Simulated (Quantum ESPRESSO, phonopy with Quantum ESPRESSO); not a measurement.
# AlAs (F-43m): phonons against volume, part 6 of 8

Which modes of AlAs drive its thermal expansion?

What experiment has found for this phase:
- heat capacity C_P per formula unit 45.8 J/mol/K and bulk modulus 77 GPa near room temperature (given in “High-Throughput Prediction of Finite-Temperature Properties using the Quasi-Harmonic Approximation”, 2016, arXiv:1603.06924)

Quantum ESPRESSO 7.5; DFT PBE, scalar-relativistic, plane waves, GBRV ultrasoft pseudopotentials.

So far. Step 5 (Born charges and dielectric tensor): The Born charges sum to zero within 0.077 e; the rest is removed before use. Acoustic frequencies in this log differ from zero by the error of the sum rule, which ph.x does not impose. Step 6 (A displaced supercell): At this level the gap is 1.49 eV on the k-mesh of the self-consistent run, which can miss the band edges.

### 8. Phonons, V/V0 1

This step: DFT PBE, scalar-relativistic, plane waves, GBRV ultrasoft pseudopotentials (phonopy with Quantum ESPRESSO 4.10.0 / 7.5).

Wall time 18 min (4 threads of Intel Xeon 6975P-C (Granite Rapids), shared host).

This step gave:

- point group: -43m
- highest frequency: 382.1 cm⁻¹
- Debye temperature from the second moment: 474 K
- lowest frequency on the path: 0 cm⁻¹
- zero-point energy: 0.08514 eV/cell
- Γ frequencies: 0, 0, 0, 346.8, 346.8, 346.8 cm⁻¹ (negative: imaginary)

Phonopy, LO-TO term from ph.x's tensors. The phonon branches at the labelled points (cm⁻¹):

```tsv
point	branch 1	branch 2	branch 3	branch 4	branch 5	branch 6
Γ	0	0	0	347	347	381
halfway	81	81	143	330	330	381
X	98	98	210	305	305	371
halfway	98	109	206	307	308	365
U	98	131	195	311	314	352
jump to K	98	131	195	311	314	352
halfway	66	98	150	337	338	362
Γ	0	0	0	347	347	381
halfway	58	58	142	339	339	372
L	75	75	206	330	330	349
halfway	92	119	195	319	334	338
W	117	123	190	308	333	334
halfway	108	109	202	306	312	359
X	98	98	210	305	305	371
```

The phonon branches as a text plot (rows in cm⁻¹):

```
    374 |**************          ************                  **
    358 |              ****     *            ****            **
    342 |*****             ********************  ********  **
    326 |     ****         *****               **************
    310 |         **********                           **********
    295 |
    279 |
    263 |
    247 |
    231 |
    215 |            **                                        **
    199 |         ***  ****                     ********   ****
    183 |                  ***                 *        ***
    167 |       **            **             **
    151 |                       *
    135 |     **          ****              *          **
    119 |    *          **    ** **        *          *  ****
    103 |          ********     *                    * **    ****
     88 |     *****        ***     **             *****
     72 |  ***                *****      **  *******
     56 |                        ****       *
     40 | ***                      ***  ****
     24 | *                          *  *
      8 |*                            **
         Γ           X  U|K            Γ         L        W     X
```

Harmonic. Thermo, by row:

```tsv
T (K)	F_vib (meV/atom)	S (J/mol-atom/K)	C_V (J/mol-atom/K)
0	42.57	0	0
50	42.17	2.69	5.489
100	39.27	8.574	11.97
150	33.3	14.38	16.63
200	24.47	19.58	19.45
250	13.12	24.12	21.12
300	-0.42	28.07	22.16
350	-15.89	31.54	22.84
400	-33.05	34.62	23.3
450	-51.72	37.39	23.63
500	-71.75	39.89	23.87
550	-93.02	42.17	24.05
600	-115.4	44.27	24.18
650	-138.9	46.21	24.29
700	-163.3	48.02	24.38
750	-188.6	49.7	24.45
800	-214.8	51.28	24.51
850	-241.8	52.77	24.56
900	-269.5	54.17	24.6
950	-297.9	55.5	24.63
1000	-327	56.77	24.66
```

Phonopy on the run's constants, 17x17x17 mesh, Gaussian sigma 3.0 cm⁻¹. Table of modes by wavenumber; read off at these points; values in 1/cm⁻¹/cell:

```tsv
wavenumber (cm⁻¹)	Al	As
-10.0	0	0
0.0	2.0e-5	5.8e-5
10.0	2.1e-5	5.2e-5
20.0	1.7e-4	4.6e-4
30.0	3.6e-4	0.00102
40.0	5.7e-4	0.00161
50.0	0.00117	0.00337
60.0	0.00194	0.00569
70.0	0.00383	0.0113
80.0	0.00747	0.0219
90.0	0.0100	0.0291
96.6	0.0124	0.0346
100.0	0.0117	0.0325
110.0	0.00615	0.0178
120.0	0.00499	0.0143
130.0	0.00468	0.0134
140.0	8.4e-4	0.00320
150.0	6.5e-4	0.00347
160.0	7.2e-4	0.00450
170.0	8.6e-4	0.00646
180.0	0.00110	0.0118
190.0	0.00146	0.0389
200.0	4.6e-4	0.0168
210.0	2.3e-5	0.00194
220.0	0	0
230.0	0	0
240.0	0	0
250.0	0	0
260.0	0	0
270.0	0	0
280.0	0	0
290.0	0	0
300.0	7.9e-4	3.4e-4
310.0	0.0291	0.0112
320.0	0.0359	0.0112
330.0	0.0602	0.0185
333.3	0.0634	0.0193
340.0	0.0480	0.0111
350.0	0.0250	0.00241
360.0	0.0188	0.00172
370.0	0.0167	0.00210
380.0	0.00873	0.00209
390.0	4.3e-5	9.6e-6
400.0	0	0
```

No LO-TO term. The modes at Γ (shares of kinetic energy by element, %):

```tsv
mode	frequency (cm⁻¹)	symmetry	Al %	As %
1	0.0	T2	26	74
2	0.0	T2	26	74
3	0.0	T2	26	74
4	346.8	T2	74	26
5	346.8	T2	74	26
6	346.8	T2	74	26
```

Displacements in mode 4 (346.8 cm⁻¹), the largest set to 1:
```
Al1  0.00  1.00 -0.10
As2  0.00 -0.36  0.04
```

No mode is imaginary beyond numerical noise along the path.

The time given is that of the 2 pw.x runs on displaced cells behind this step.

The supercell is 9.9 Å across at its narrowest and was not tested against a larger one: only its own wavevectors are exact, and acoustic branches between them, with the entropy at low temperature, can be off.

### 9. Self-consistent run, V/V0 1.015

A tight ground state at this cell gives the energy of this member; its pressure is the stress at this cutoff, which can carry an offset from the finite basis.

This step: DFT PBE, scalar-relativistic, plane waves, GBRV ultrasoft pseudopotentials (Quantum ESPRESSO 7.5).

System of this step: AlAs. It takes space group F-43m (No. 216, cubic). Conventional cell: a = 5.762 Å, b = 5.762 Å, c = 5.762 Å, α = 90.00°, β = 90.00°, γ = 90.00°. Al has 4 As at 2.50 Å nearest. Nearest to As lie 4 Al at 2.50 Å. Farther neighbours are not listed.

Input file scf.in:

```
&control
   calculation = 'scf'
   prefix = 'x'
   outdir = './tmp'
   pseudo_dir = './pseudo'
   tprnfor = .true.
   tstress = .true.
/
&system
   ibrav = 0
   nat = 2
   ntyp = 2
   ecutwfc = 40.0
   ecutrho = 240.0
   occupations = 'fixed'
   nbnd = 6
/
&electrons
   conv_thr = 1.0d-12
   mixing_beta = 0.7
   electron_maxstep = 100
/
ATOMIC_SPECIES
 Al     26.9815  Al.upf
 As     74.9216  As.upf
CELL_PARAMETERS angstrom
     0.000000000    2.881051941    2.881051941
     2.881051941    0.000000000    2.881051941
     2.881051941    2.881051941    0.000000000
ATOMIC_POSITIONS crystal
 Al     0.000000000   0.000000000   0.000000000
 As     0.250000000   0.250000000   0.250000000
K_POINTS automatic
 8 8 8 0 0 0
```

On the command line:

```
OMP_NUM_THREADS=1 mpirun -n 4 pw.x -nk 4 -in scf.in > scf.out
```

What it wrote:

```text
[banner, memory and clock lines left out]
Program PWSCF v.7.5

     Message from routine setup:
     using ibrav=0 with symmetry is DISCOURAGED, use correct ibrav instead

     G-vector sticks info

     bravais-lattice index     =            0
     lattice parameter (alat)  =       7.6995  a.u.
     unit-cell volume          =     322.7601 (a.u.)^3
     number of atoms/cell      =            2
     number of atomic types    =            2
     number of electrons       =         8.00
[...]
atom    2 type  2   force =     0.00000000    0.00000000   -0.00000000

     Total force =     0.000000     Total SCF correction =     0.000000

     Computing stress (Cartesian axis) and pressure

          total   stress  (Ry/bohr**3)                   (kbar)     P=       -9.65
[...]
-0.00000000  -0.00006563   0.00000000           -0.00       -9.65        0.00
  -0.00000000   0.00000000  -0.00006563           -0.00        0.00       -9.65

     XML data file, charge density, pseudopotentials, collected wavefunctions
[key lines of the parts left out:]
!    total energy              =     -47.05114613 Ry
convergence has been achieved in  15 iterations
```

Wall time 4.1 s (4 MPI ranks); 15 s of CPU time.

At this level the gap is 1.52 eV on the k-mesh of the self-consistent run, which can miss the band edges.

### 10. Zone-centre response

In a polar crystal the Born charges and ε∞ give the long-range dipole term that a finite supercell misses. They are those of this k-mesh and were not tested on a denser one; where the gap is small they converge slowly, and the LO modes with them.

Input file ph.in:

```
phonons
&inputph
   prefix = 'x'
   outdir = './tmp'
   fildyn = 'x.dyn'
   tr2_ph = 1.0d-18
   epsil = .true.
/
0.000000000 0.000000000 0.000000000
```

scf.in is that of step 9.

On the command line:

```
OMP_NUM_THREADS=1 mpirun -n 4 ph.x -nk 4 -in ph.in > ph.out
```

What it wrote:

```text
[banner, memory and clock lines left out]
Program PHONON v.7.5

     ./tmp/x.save/

     IMPORTANT: XC functional enforced from input :
     Exchange-correlation= PBE
                           (   1   4   3   4   0   0   0)
     Any further DFT definition will be discarded
     Please, verify this is what you really want

     G-vector sticks info

     Reading collected, re-writing distributed wavefunctions in ./tmp/

     Number and degeneracy of irreps per q-point
       N         xq(1)         xq(2)         xq(3)   N irreps
[...]
freq (    1) =      -0.075473 [THz] =      -2.517496 [cm-1]
     freq (    2) =      -0.075473 [THz] =      -2.517496 [cm-1]
     freq (    3) =      -0.075473 [THz] =      -2.517496 [cm-1]
     freq (    4) =      10.212756 [THz] =     340.660863 [cm-1]
     freq (    5) =      10.212756 [THz] =     340.660863 [cm-1]
     freq (    6) =      10.212756 [THz] =     340.660863 [cm-1]
 **************************************************************************

     Mode symmetry, T_d (-43m)  point group:

     freq (   1-   3) =         -2.5  [cm-1]   --> T_2  G_15 P_4   I+R
     freq (   4-   6) =        340.7  [cm-1]   --> T_2  G_15 P_4   I+R
```

It took 22 s on 4 MPI ranks.

The Born charges sum to zero within 0.078 e; the rest is removed before use. Acoustic frequencies in this log differ from zero by the error of the sum rule, which ph.x does not impose.

### 11. A displaced supercell

One atom (for the harmonic constants) or a pair of atoms (for the cubic ones) is moved by a few hundredths of an ångström; the forces on all atoms give a column of force constants. The threshold is tight because the forces are small.

System of this step: AlAs. The cell holds 54 atoms: 27 Al and 27 As. Its edges and angles: a = 12.223 Å, b = 12.223 Å, c = 12.223 Å, α = 60.0°, β = 60.0°, γ = 60.0°. It derives from AlAs, repeated 3×3×3.

Input file disp-00001.in:

```
&control
   calculation = 'scf'
   prefix = 'x'
   outdir = './tmp'
   pseudo_dir = './pseudo'
   tprnfor = .true.
   disk_io = 'none'
/
&system
   ibrav = 0
   nat = 54
   ntyp = 2
   ecutwfc = 40.0
   ecutrho = 240.0
   occupations = 'fixed'
   nbnd = 110
/
&electrons
   conv_thr = 1.0d-11
   mixing_beta = 0.7
   electron_maxstep = 100
/
ATOMIC_SPECIES
 Al     26.9815  Al.upf
 As     74.9216  As.upf
CELL_PARAMETERS angstrom
     0.000000000    8.643155823    8.643155823
     8.643155823    0.000000000    8.643155823
     8.643155823    8.643155823    0.000000000
ATOMIC_POSITIONS crystal
 Al     0.001636224   0.000000000   0.000000000
 Al     0.333333333   0.000000000   0.000000000
 Al     0.666666667   0.000000000   0.000000000
 Al     0.000000000   0.333333333   0.000000000
 Al     0.333333333   0.333333333   0.000000000
 Al     0.666666667   0.333333333   0.000000000
 Al     0.000000000   0.666666667   0.000000000
 Al     0.333333333   0.666666667   0.000000000
 Al     0.666666667   0.666666667   0.000000000
 Al     0.000000000   0.000000000   0.333333333
 Al     0.333333333   0.000000000   0.333333333
 Al     0.666666667   0.000000000   0.333333333
 Al     0.000000000   0.333333333   0.333333333
 Al     0.333333333   0.333333333   0.333333333
 Al     0.666666667   0.333333333   0.333333333
 Al     0.000000000   0.666666667   0.333333333
 Al     0.333333333   0.666666667   0.333333333
 Al     0.666666667   0.666666667   0.333333333
 Al     0.000000000   0.000000000   0.666666667
 Al     0.333333333   0.000000000   0.666666667
 Al     0.666666667   0.000000000   0.666666667
 Al     0.000000000   0.333333333   0.666666667
 Al     0.333333333   0.333333333   0.666666667
 Al     0.666666667   0.333333333   0.666666667
 Al     0.000000000   0.666666667   0.666666667
 Al     0.333333333   0.666666667   0.666666667
 Al     0.666666667   0.666666667   0.666666667
 As     0.083333333   0.083333333   0.083333333
 As     0.416666667   0.083333333   0.083333333
 As     0.750000000   0.083333333   0.083333333
 As     0.083333333   0.416666667   0.083333333
 As     0.416666667   0.416666667   0.083333333
 As     0.750000000   0.416666667   0.083333333
 As     0.083333333   0.750000000   0.083333333
 As     0.416666667   0.750000000   0.083333333
 As     0.750000000   0.750000000   0.083333333
 As     0.083333333   0.083333333   0.416666667
 As     0.416666667   0.083333333   0.416666667
 As     0.750000000   0.083333333   0.416666667
 As     0.083333333   0.416666667   0.416666667
 As     0.416666667   0.416666667   0.416666667
 As     0.750000000   0.416666667   0.416666667
 As     0.083333333   0.750000000   0.416666667
 As     0.416666667   0.750000000   0.416666667
 As     0.750000000   0.750000000   0.416666667
 As     0.083333333   0.083333333   0.750000000
 As     0.416666667   0.083333333   0.750000000
 As     0.750000000   0.083333333   0.750000000
 As     0.083333333   0.416666667   0.750000000
 As     0.416666667   0.416666667   0.750000000
 As     0.750000000   0.416666667   0.750000000
 As     0.083333333   0.750000000   0.750000000
 As     0.416666667   0.750000000   0.750000000
 As     0.750000000   0.750000000   0.750000000
K_POINTS automatic
 2 2 2 0 0 0
```

On the command line:

```
OMP_NUM_THREADS=1 mpirun -n 2 pw.x -nk 2 -in disp-00001.in > disp-00001.out
```

What it wrote:

```text
[banner, memory and clock lines left out]
Program PWSCF v.7.5

     Message from routine setup:
     using ibrav=0 with symmetry is DISCOURAGED, use correct ibrav instead

     G-vector sticks info

     bravais-lattice index     =            0
     lattice parameter (alat)  =      23.0986  a.u.
     unit-cell volume          =    8714.5231 (a.u.)^3
     number of atoms/cell      =           54
     number of atomic types    =            2
     number of electrons       =       216.00
[...]
atom    1 type  1   force =    -0.00017341   -0.00490665   -0.00490665
     atom    2 type  1   force =    -0.00014314    0.00031083    0.00031083
     atom    3 type  1   force =     0.00014741    0.00030620    0.00030620
[...]
atom   53 type  2   force =     0.00002319    0.00001193    0.00001193
     atom   54 type  2   force =    -0.00000006   -0.00001090   -0.00001090

     Total force =     0.008494     Total SCF correction =     0.000003
     Message from routine punch:
     Nothing written, as per user request (disk_io='none')
[key lines of the parts left out:]
!    total energy              =   -1270.36012724 Ry
convergence has been achieved in  20 iterations
```

The job ended after 17 min (2 MPI ranks; 33 min of CPU time).

### 12. Lattice dynamics at this volume, V/V0 1.015

This step: DFT PBE, scalar-relativistic, plane waves, GBRV ultrasoft pseudopotentials (phonopy with Quantum ESPRESSO 4.10.0 / 7.5).

It took 18 min on 4 threads.

Phonopy, LO-TO term from ph.x's tensors. Phonon branches along the path, in cm⁻¹:

```tsv
point	branch 1	branch 2	branch 3	branch 4	branch 5	branch 6
Γ	0	0	0	341	341	375
halfway	82	82	141	323	323	376
X	99	99	207	297	297	366
halfway	100	110	202	299	300	360
U	99	132	191	303	307	346
jump to K	99	132	191	303	307	346
halfway	67	98	148	330	332	356
Γ	0	0	0	341	341	375
halfway	58	58	140	333	333	366
L	77	77	204	323	323	343
halfway	94	119	192	311	327	332
W	118	124	187	300	325	328
halfway	109	110	198	298	305	354
X	99	99	207	297	297	366
```

The phonon branches as a text plot (rows in cm⁻¹):

```
    368 |**************          ************                  **
    353 |              ****     *            ****            **
    337 |*****             ********************  ********  **
    321 |     ****          ****               **************
    306 |         ***  *****                          **********
    290 |            **                                        **
    274 |
    259 |
    243 |
    227 |
    212 |            **                                        **
    196 |          **  ****                     ********    ***
    180 |         *        ***                 *        ****
    165 |       **            **             **
    149 |                       *
    133 |     **         *****              *          ***
    118 |              **     ** **        *          *  *****
    102 |    *    **********    *                    * **    ****
     86 |     ****          ****   **             *****
     71 |  ***                  ***      **  *******
     55 |  **                    ****       *
     39 | *                        ***  ****
     24 | *                          *  *
      8 |*                            **
         Γ           X  U|K            Γ         L        W     X
```

No mode is imaginary beyond numerical noise along the path. The highest zone-centre mode (no LO–TO term) moved by -1.7 % for a volume change of +1.5 %.

The time given is that of the 2 pw.x runs on displaced cells behind this step.

### 13. Self-consistent run, V/V0 0.985

A tight ground state at this cell gives the energy of this member; its pressure is the stress at this cutoff, which can carry an offset from the finite basis.

This step: DFT PBE, scalar-relativistic, plane waves, GBRV ultrasoft pseudopotentials (Quantum ESPRESSO 7.5).

System of this step: AlAs. The structure is cubic, space group F-43m (No. 216). The conventional cell has a = 5.705 Å, b = 5.705 Å, c = 5.705 Å, α = 90.00°, β = 90.00°, γ = 90.00°. Nearest to Al lie 4 As at 2.47 Å. Nearest to As lie 4 Al at 2.47 Å. Farther neighbours are not listed.

Edit scf.in of step 10 so:

```diff
@@ -26,5 +26,5 @@
 CELL_PARAMETERS angstrom
-     0.000000000    2.881051941    2.881051941
-     2.881051941    0.000000000    2.881051941
-     2.881051941    2.881051941    0.000000000
+     0.000000000    2.852382856    2.852382856
+     2.852382856    0.000000000    2.852382856
+     2.852382856    2.852382856    0.000000000
 ATOMIC_POSITIONS crystal
```

On the command line:

```
OMP_NUM_THREADS=1 mpirun -n 4 pw.x -nk 4 -in scf.in > scf.out
```

What it wrote:

```text
[banner, memory and clock lines left out]
Program PWSCF v.7.5

     Message from routine setup:
     using ibrav=0 with symmetry is DISCOURAGED, use correct ibrav instead

     G-vector sticks info

     bravais-lattice index     =            0
     lattice parameter (alat)  =       7.6229  a.u.
     unit-cell volume          =     313.2204 (a.u.)^3
     number of atoms/cell      =            2
     number of atomic types    =            2
     number of electrons       =         8.00
[...]
atom    2 type  2   force =     0.00000000    0.00000000    0.00000000

     Total force =     0.000000     Total SCF correction =     0.000000

     Computing stress (Cartesian axis) and pressure

          total   stress  (Ry/bohr**3)                   (kbar)     P=       10.55
[...]
-0.00000000   0.00007169  -0.00000000           -0.00       10.55       -0.00
  -0.00000000  -0.00000000   0.00007169           -0.00       -0.00       10.55

     XML data file, charge density, pseudopotentials, collected wavefunctions
[key lines of the parts left out:]
!    total energy              =     -47.05112500 Ry
convergence has been achieved in  11 iterations
```

Elapsed: 3.2 s, on 4 MPI ranks; 11 s of CPU time.

The run ends at a pressure of 1.06 GPa.

### 14. Born charges and dielectric tensor

In a polar crystal the Born charges and ε∞ give the long-range dipole term that a finite supercell misses. They are those of this k-mesh and were not tested on a denser one; where the gap is small they converge slowly, and the LO modes with them.

ph.in is that of step 10.

scf.in is that of step 13.

On the command line:

```
OMP_NUM_THREADS=1 mpirun -n 4 ph.x -nk 4 -in ph.in > ph.out
```

What it wrote:

```text
[banner, memory and clock lines left out]
Program PHONON v.7.5

     ./tmp/x.save/

     IMPORTANT: XC functional enforced from input :
     Exchange-correlation= PBE
                           (   1   4   3   4   0   0   0)
     Any further DFT definition will be discarded
     Please, verify this is what you really want

     G-vector sticks info

     Reading collected, re-writing distributed wavefunctions in ./tmp/

     Number and degeneracy of irreps per q-point
       N         xq(1)         xq(2)         xq(3)   N irreps
[...]
freq (    1) =      -0.106118 [THz] =      -3.539709 [cm-1]
     freq (    2) =      -0.106118 [THz] =      -3.539709 [cm-1]
     freq (    3) =      -0.106118 [THz] =      -3.539709 [cm-1]
     freq (    4) =      10.572039 [THz] =     352.645257 [cm-1]
     freq (    5) =      10.572039 [THz] =     352.645257 [cm-1]
     freq (    6) =      10.572039 [THz] =     352.645257 [cm-1]
 **************************************************************************

     Mode symmetry, T_d (-43m)  point group:

     freq (   1-   3) =         -3.5  [cm-1]   --> T_2  G_15 P_4   I+R
     freq (   4-   6) =        352.6  [cm-1]   --> T_2  G_15 P_4   I+R
```

Run time: 20 s. Hardware: 4 MPI ranks.

ε∞:

```
9.99 0.00 0.00
0.00 9.99 0.00
0.00 0.00 9.99
```

The Born charges sum to zero within 0.075 e; the rest is removed before use. Acoustic frequencies in this log differ from zero by the error of the sum rule, which ph.x does not impose.

[end of part 6 of 8]

[Logs are printed without paths, hosts, clocks, repeated set-up lines and the standing remarks that a program may print on its own settings, such as how far it seeks lower states.]

[Hosts, paths, dates, database ids (printed as entryN), source tags and the programs' standing remarks are cut or masked in the printed files.]

[A step with changed settings may run another functional than the one named; its input shows which.]

[Of the runs on displaced cells, only some may be shown.]
